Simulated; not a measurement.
# Bands by layer and vacuum level of the (111) face of fcc Cu (5-atom slab), part 2 of 2

How far below the vacuum do the levels of the (111) face of fcc Cu (5-atom slab) lie, and where along the normal do they sit?

From the literature, measured:
- Work function, clean Cu(111) surface: 4.7 eV (secondary electron cutoff in photoemission; sputtered and annealed single crystal; 300 K). “Interplay of Adsorption Geometry and Work Function Evolution at the TCNE/Cu(111) Interface”, 2023, pmc:10749461.
- Band energy, Shockley surface state onset of bare Cu(111) relative to Fermi level: -455 meV (STS (dI/dV); sputtered and annealed Cu(111) single crystal, bare region; 1.4 K). “Local stiffness and work function variations of hexagonal boron nitride on Cu(111)”, 2021, pmc:8218540.
- Work function, clean Cu(111): 4.95 eV (clean metal surface, literature; Literature value cited from prior work). Quoted in “Low-Energy Electron Reflectivity of Graphene on Copper and other Substrates”, 2013, arxiv:1303.2904.

DFT, PBEsol, plane-wave PAW, scalar-relativistic; PAW set soft_1.

So far, work function, upper face (eV): step 2 (relaxation) 4.80.

### 3. Bands by layer (continued)

A(k,E), top over k along the path and E. Zero: Fermi level.

Ten even steps from '_' (0.01 eV⁻¹) to '@' (5.78 eV⁻¹), each cell a mean:
```
..______________________________________________________..::
..____________________________________________________......
____________________________________________________......__
__________________________________________________......____
____________________________________________..::::....______
____..________________________________________......________
____________________________________________......__________
______..______________......__..____________________________
________..____________..__..______________......____________
________..::..____..____..____....____..::------::..________
++++++==++++****====++******++====++**##@@%%####%%%%##**++++
======++++++++**####**++++++**######****++----------========
++++++++++====**%%@@@@@@@@@@@@@@@@%%%%**==============++++++
------==++**++++++++++++**++++++====--------::::------------
**++++========--::______________..::--::::::......::--==++**
--====--::......__________________..::::----==============--
______......____....__________......____....::::::::..______
________..________..............____..__......______________
________________________..____________..____________________
____________________________________________________________
____________________________________________________________
________________..______________..__________________________
```
Columns: k along the path (Å⁻¹) from 0 to 3.88; rows upwards: E (eV) from -7.7 to 3.7.

A(k,E), middle over k along the path and E. Zero: Fermi level.

Ten even steps from '0' (0.00 eV⁻¹) to '9' (3.89 eV⁻¹), each cell a mean:
```
200000000000000000000000000002
200000000000000000000100000013
000000000000000000000000000020
000000000000000000000000011210
010000000000000000000001111100
001000000000000000000001111000
000000000000000000000011110000
000100100000000000000000000000
000000010000000001000101000000
000011101100000110011111100000
444334432233333222346666655444
444444565555655445654322223344
111222357765556777643333333211
444455445789998754344444443344
344444443100000123322111123443
876332321000000001233333333578
001311001110000111011133344200
000020000011111000101221100000
000001000000000001001000000000
000001000100000100010000000000
000000100001111000110000000000
000000010000000000100000000000
```
Columns: k along the path (Å⁻¹) from 0 to 3.88; rows upwards: E (eV) from -7.7 to 3.7.

Peaks of A(k,E) at the labelled points: for each region the eleven nearest the zero at most, each over 6 % of that point's highest, and the highest may be left out; weight and spread sum the levels within three half widths or 0.3 eV, so near peaks share levels. Peaks of the spectral function, the first 40 of 89 rows:

```csv
point,weight on,E (eV),A (1/eV),weight near the peak,rms spread of levels (eV)
K,total,-4.12,17.64,9,0.142
K,total,-3.84,10.7,6,0.117
K,total,-3.4,6.444,3,0.082
K,total,-3.26,9.613,3,0.082
K,total,-2.8,15.42,4,0.025
K,total,-2.32,10.19,4,0.1
K,total,-2.16,8.908,4,0.1
K,total,-1.74,15.66,5,0.047
K,total,3.18,8.636,3,0.093
K,total,3.36,5.401,3,0.093
K,top,-4.04,5.961,3.163,0.146
K,top,-3.84,4.894,2.396,0.113
K,top,-3.42,2.565,0.993,0.086
K,top,-3.26,2.956,0.993,0.086
K,top,-2.8,7.51,1.986,0.025
K,top,-2.32,3.023,1.442,0.097
K,top,-2.14,3.839,1.442,0.097
K,top,-1.76,5.99,1.967,0.05
K,top,3.18,2.185,0.824,0.097
K,top,3.36,1.718,0.824,0.097
K,middle,-4.18,7.642,2.625,0.055
K,middle,-3.26,3.7,1.014,0.057
K,middle,-2.32,4.139,1.115,0.054
K,middle,-1.72,3.76,1.065,0.035
K,middle,3.18,4.261,1.35,0.085
K,middle,3.36,1.962,1.35,0.085
Γ,total,-7.04,3.983,1,0
Γ,total,-5.74,4.155,1,0
Γ,total,-5.28,4.184,1,0
Γ,total,-3.14,26.12,9,0.077
Γ,total,-2.78,18.52,8,0.144
Γ,total,-2.22,16.52,6,0.111
Γ,total,-2,11.07,8,0.213
Γ,total,-1.7,12.11,6,0.167
Γ,total,-1.62,11.84,4,0.056
Γ,total,-0.98,4.458,1,0
Γ,total,-0.24,4.169,1,0
Γ,top,-7.04,1.322,0.331,0
Γ,top,-5.74,1.799,0.437,0
Γ,top,-5.28,1.46,0.346,0
```

The DOS has structure finer than the step of the table below, so its rows give means over 1 eV, whole bins alone (the curve runs from -11.2 to 6.97 eV). Peaks (eV: height): total -2.8: 19.8, -1.7: 23.0; Cu 3d -2.8: 19.1, -1.7: 22.6; Cu 4s -6.1: 0.994, -5.5: 1.32, -5.1: 1.18, 0.1: 1.28; Cu 4p* 2.9: 1.01, 5.0: 1.47, 5.9: 2.14, 6.6: 2.05.

* holds the states left over by the projection beside any projected weight of its own. Table of DOS by E, zero at the Fermi level; means over each step; values in states/eV/cell:

```csv
E (eV),total,Cu 3d,Cu 4s,Cu 4p*
-10,0.00422,0,0.00420,1.9e-5
-9,0.219,0.00113,0.216,0.00177
-8,0.479,0.0137,0.457,0.00783
-7,0.706,0.0694,0.620,0.0166
-6,1.18,0.341,0.807,0.0323
-5,4.23,3.18,0.980,0.0721
-4,9.69,9.21,0.335,0.149
-3,16.3,15.7,0.406,0.210
-2,18.3,17.9,0.359,0.106
-1,3.12,2.36,0.636,0.127
0,1.56,0.486,0.729,0.345
1,1.57,0.271,0.716,0.578
2,1.43,0.145,0.511,0.776
3,1.11,0.0711,0.294,0.747
4,1.09,0.0562,0.349,0.680
5,1.82,0.0571,0.580,1.18
6,2.24,0.0383,0.516,1.68
```

This run's widths, added to any smearing of the DOS itself: Gaussian 0.45 eV, Lorentzian 0.1 eV. Table of intensity by binding energy, zero at the Fermi level; values in % of the maximum within 13 eV:

```
binding energy (eV)  21.2 eV  40.8 eV  400 eV  1486.7 eV  8047.8 eV
                 -1    0.384    0.380   0.383      0.401      0.761
                  0     2.41     2.31    2.36       3.17       19.7
                  1     11.8     11.7    11.7       13.0       38.4
                  2     97.3     97.3    97.3       97.3       97.2
                  3     90.0     89.2    90.0       90.4       94.3
                  4     48.9     47.1    48.9       49.5       54.6
                  5     18.1     16.9    18.1       20.2       60.5
                  6     2.59     2.45    2.61       4.24       38.7
                  7    0.894    0.850   0.913       2.18       29.1
                  8    0.398    0.378   0.414       1.33       20.9
                  9    0.199    0.188   0.208      0.658       10.3
                 10   0.0949   0.0925  0.0953      0.118      0.591
                 11   0.0701   0.0684  0.0702     0.0776      0.230
```

Maxima picked by a test of local sharpness, so broad peaks and shoulders can be missing; peaks within 0.45 eV of a curve's cut are left out. Valence peaks, by row:

| photon energy (eV) | binding energy (eV) | height (% of the maximum within 13 eV) | main shell | its share (%) |
| --- | --- | --- | --- | --- |
| 21.2 | 2.8 | 94.23 | Cu 3d | 99.73 |
| 21.2 | 1.85 | 100 | Cu 3d | 99.84 |
| 40.8 | 2.8 | 94.59 | Cu 3d | 99.86 |
| 40.8 | 1.85 | 100 | Cu 3d | 99.89 |
| 400 | 2.85 | 94.17 | Cu 3d | 99.83 |
| 400 | 1.85 | 100 | Cu 3d | 99.87 |
| 1487 | 2.85 | 94.34 | Cu 3d | 98.83 |
| 1487 | 1.85 | 100 | Cu 3d | 99.09 |
| 8048 | 6.7 | 33.52 | Cu 4s | 97.42 |
| 8048 | 4.5 | 62.77 | Cu 4s | 50.26 |
| 8048 | 2.85 | 98.06 | Cu 3d | 79.54 |
| 8048 | 1.85 | 100 | Cu 3d | 82.9 |

The planar mean, electrostatic potential oscillates, so the rows of the table below give means over windows of 1.94 Å about each position, cut where the curve ends. Its maxima inside the range that stand out by 2 % of the span (Å: eV): 8.2: -0.520, 10.1: -0.435, 12.2: -0.435, 14.2: -0.520. Its minima: 7.2: -19.9, 9.1: -19.9, 11.2: -20.1, 13.3: -19.9, 15.2: -19.9.

From the Fermi level. The planar mean, electrostatic potential by z; means over each step:

```
z (Å)  planar mean, electrostatic potential (eV)
 0.97                                       4.84
 2.91                                       4.84
 4.85                                       4.57
 6.79                                      -9.20
 8.73                                      -10.3
10.67                                      -10.1
12.61                                      -10.1
14.55                                      -9.99
16.49                                      0.524
18.43                                       4.82
20.37                                       4.84
```

Shapes are the site's partial DOS without matrix elements, which overweights lines from ligand s bands. The intensity, Cu L-alpha by emission energy less the core level's binding energy, zero at the Fermi level; read off at these points:

emission energy less the core level's binding energy (eV), intensity, Cu L-alpha (% of the unpolarised maximum) and a bar:
```
  -11.000        0.5 
  -10.750        0.5 
  -10.500        0.6 
  -10.250        0.6 
  -10.000        0.6 
   -9.750        0.7 
   -9.500        0.8 
   -9.250        0.8 
   -9.000        0.9 
   -8.750        1.0 
   -8.500        1.1 
   -8.250        1.3 
   -8.000        1.4 
   -7.750        1.7 
   -7.500        1.9 
   -7.250        2.3 #
   -7.000        2.7 #
   -6.750        3.3 #
   -6.500        4.1 #
   -6.250        5.2 #
   -6.000        6.8 ##
   -5.750        9.3 ###
   -5.500       13.1 ####
   -5.250       18.6 #####
   -5.000       25.7 ########
   -4.750       34.2 ##########
   -4.500       43.6 #############
   -4.250       52.0 ################
   -4.000       59.0 ##################
   -3.750       66.3 ####################
   -3.500       75.1 #######################
   -3.250       85.6 ##########################
   -3.000       94.9 ############################
   -2.750       99.3 ##############################
   -2.500       99.6 ##############################
   -2.250       99.8 ##############################
   -2.125      100.0 ##############################
   -2.000       99.1 ##############################
   -1.750       90.9 ###########################
   -1.500       70.8 #####################
   -1.250       46.4 ##############
   -1.000       28.5 ########
   -0.750       18.5 #####
   -0.500       13.0 ####
   -0.250        9.6 ###
    0.000        7.1 ##
    0.250        5.2 #
    0.500        4.0 #
    0.750        3.2 #
    1.000        2.6 #
    1.250        2.2 #
```

Window up to 7.0 eV. Shell moments, by row:

| element | shell | occupied states an atom | centre of occupied part (eV) | rms width of occupied part (eV) | centre up to the window's top (eV) | rms width up to the window's top (eV) |
| --- | --- | --- | --- | --- | --- | --- |
| Cu | 4s | 1.036 | -4.568 | 2.553 | -1.422 | 4.509 |
| Cu | 4p* | 0.172 | -2.703 | 1.833 | 3.579 | 2.973 |
| Cu | 3d | 9.795 | -2.845 | 1.054 | -2.763 | 1.235 |

Shapes are the site's partial DOS without matrix elements, which overweights lines from ligand s bands. Emission peaks, by row:

```
      line  energy (eV)  height (%)
Cu L-alpha        -2.15         100
```

Broadened DOS, unweighted empty DOS against E, zero at the Fermi level; read off at these points:

```
E (eV)  broadened DOS, unweighted empty DOS (states/eV/cell)
 -0.93                                                2.1e-5
 -0.62                                               0.00446
 -0.42                                                0.0575
 -0.12                                                 0.605
 -0.03                                                 0.915
  0.07                                                  1.17
  0.38                                                  1.33
  0.57                                                  1.44
  0.88                                                  1.64
  1.07                                                  1.55
  1.38                                                  1.49
  1.57                                                  1.51
  1.88                                                  1.48
  2.08                                                  1.43
  2.38                                                  1.27
  2.58                                                  1.22
  2.88                                                  1.27
  3.08                                                  1.17
  3.38                                                 0.962
  3.58                                                  1.01
  3.88                                                  1.03
  4.08                                                  1.03
  4.38                                                  1.21
  4.58                                                  1.38
  4.88                                                  1.82
  5.08                                                  2.04
  5.38                                                  1.96
  5.58                                                  2.09
  5.88                                                  2.48
  6.08                                                  2.31
  6.38                                                  2.11
```

Recipe: projected DOS times atomic cross section and asymmetry factor (unpolarised light, 90° from the beam), occupied states only, Fermi edge at 77 K, a Lorentzian width of 0.1 eV growing by 0 eV per eV of binding energy, and a resolution of 0.45 eV. Each atom is damped by exp[−depth/(λ cos θ)], θ = 0° from the normal, λ from the universal curve. Curves are cut 10 eV under the photon energy, above any shell that the free atom's threshold puts out of reach, or at the lower edge of the window: 11.2 eV at 21.2 eV, 11.2 eV at 40.8 eV, 11.2 eV at 400 eV, 11.2 eV at 1486.7 eV and 11.2 eV at 8047.8 eV. A star in tables and legends marks shells that hold the states left over by the projection (1.5 % of the filled ones), a stand-in for orbitals that the files don't project on. Matrix elements of the solid and inelastic losses aren't modelled, nor non-dipole terms, which matter above 3 keV.

How the area divides among the shells (%):

```csv
shell,21.2 eV,40.8 eV,400 eV,1486.7 eV,8047.8 eV
Cu 4s,0.6,0.5,0.6,4.3,51.0
Cu 3d,99.3,99.4,99.3,95.5,48.5
```

Cross sections used, in Mb an electron:

| shell | 21.2 eV | 40.8 eV | 400 eV | 1486.7 eV | 8047.8 eV |
| --- | --- | --- | --- | --- | --- |
| Cu 4s | 0.027 | 0.035 | 0.0027 | 2.8e-4 | 7.6e-6 |
| Cu 3d | 0.80 | 1.00 | 0.051 | 8.0e-4 | 1.0e-6 |

Regions along c: top from 12.7 to 19.2 Å, middle from 9.7 to 12.7 Å.

States with weight above 0.08 nearest the zero at K of the zone, within the window kept, -7.9 to 3.9 eV (levels that the program groups as degenerate share a row):

```csv
E (eV),"weight, total","weight, top","weight, middle"
-2.83,1.00,0.50,0.01
-2.81,1.00,0.50,0.00
-2.77,2.00,0.99,0.02
-2.33,2.00,0.50,1.00
-2.17,1.00,0.46,0.09
-2.10,1.00,0.49,0.03
-1.78,2.00,0.91,0.18
-1.73,1.00,0.21,0.59
-1.68,2.00,0.85,0.30
3.17,2.00,0.49,1.02
```

States with weight above 0.08 nearest the zero at Γ of the zone, within the window kept, -7.9 to 3.9 eV (levels that the program groups as degenerate share a row):

```
E (eV)  weight, total  weight, top  weight, middle
 -2.80           2.00         0.99            0.02
 -2.75           2.00         0.85            0.30
 -2.59           1.00         0.39            0.22
 -2.25           2.00         0.49            1.02
 -2.21           2.00         0.95            0.09
 -2.00           2.00         0.69            0.63
 -1.71           2.00         0.98            0.03
 -1.60           2.00         0.81            0.39
 -0.98           1.00         0.46            0.07
 -0.24           1.00         0.41            0.19
```

States with weight above 0.08 nearest the zero at M of the zone, within the window kept, -7.9 to 3.9 eV (levels that the program groups as degenerate share a row):

```csv
E (eV),"weight, total","weight, top","weight, middle"
-1.66,1.00,0.49,0.01
-1.58,1.00,0.35,0.29
-1.54,1.00,0.32,0.36
-1.39,1.00,0.50,0.00
-1.38,1.00,0.49,0.02
-0.57,1.00,0.36,0.29
0.36,1.00,0.36,0.28
0.94,1.00,0.36,0.28
1.31,1.00,0.42,0.17
1.43,1.00,0.37,0.25
```

The largest force component on a free atom is 0.031 eV/Å, a little over the usual target of 0.03 eV/Å. The work function differs by 0.04 eV from that of the relaxation's coarser mesh, a measure of the mesh error. At the Fermi level the DOS is 2.38 states/eV a cell.

### 4. Outcome

```
work function                                                                 : 4.84 eV
states held at the top                                                        : -1.38 eV at M (49 % on each face); -1.39 eV at M (50 % on each face); -1.66 eV at M (49 % on each face); -1.71 eV at Γ (49 % on each face)
Cu 3d centre of the filled part above −10 eV, from the plotted curve, layer 1 : -2.63 eV
Cu 3d centre of the filled part above −10 eV, from the plotted curve, layer 3 : -2.98 eV
```

What this shows: The Fermi level of the (111) face of fcc Cu (5-atom slab) lies 4.84 eV below the vacuum. 13 levels of weight over 0.3 between −3.0 and 3.0 eV at the labelled points keep to the outer layers (over 36 % in the top region, under 6 % in the middle), as surface states do (in so thin a slab a quantum-well level with a node in the middle can look the same); of these the nearest to the zero is at -1.38 eV (M). At 21.2 eV the valence spectrum has its highest listed peaks within 10.8 eV at 1.9 eV (Cu 3d) and 2.8 eV (Cu 3d). At 1486.7 eV the valence spectrum has its highest listed peaks within 10.8 eV at 1.9 eV (Cu 3d) and 2.9 eV (Cu 3d). The shell named is the one with most of the intensity, cross sections included, not always the one with most states there. In the main run, from 1486.7 eV towards hard X-rays the Cu 4s share grows by 47 points, as its cross section falls more slowly with photon energy than those of the shells it gains on. Against experiment, the work function is 4.84 eV here and 4.70 eV measured (“Interplay of Adsorption Geometry and Work Function Evolution at the TCNE/Cu(111) Interface”, 2023, pmc:10749461), 0.14 eV higher in the calculation. Papers on this face give 4.7 to 4.95 eV, so a single measurement carries that much doubt. Small or evenly spaced maxima in the DOS and spectra can be ripples of the k-mesh or the slab's few quantum-well levels. The slab's own atoms span 8.0 Å, so bulk bands appear as a few quantum-well levels, and states of the two faces can mix.

Wall times of the underlying runs (PBEsol, Cu, 5 atoms, cutoff 420 eV), all on 4 threads of Arm Neoverse V1, shared host:

| run | k-mesh | wall time |
| --- | --- | --- |
| relaxation of atoms | 12×12×1 | 9.3 s |
| SCF, states at listed k-points and DOS | 18×18×1 | 10 s |

[Logs are printed without paths, hosts, clocks, repeated set-up lines and the standing remarks that a program may print on its own settings, such as how far it seeks lower states.]

[Hosts, paths, dates, database ids (printed as entryN), source tags and the programs' standing remarks are cut or masked in the printed files.]

[Maps of the electrostatic potential energy from the program leave out the sawtooth potential of an applied field or a dipole correction, so their vacuum need not be flat; work functions include it.]
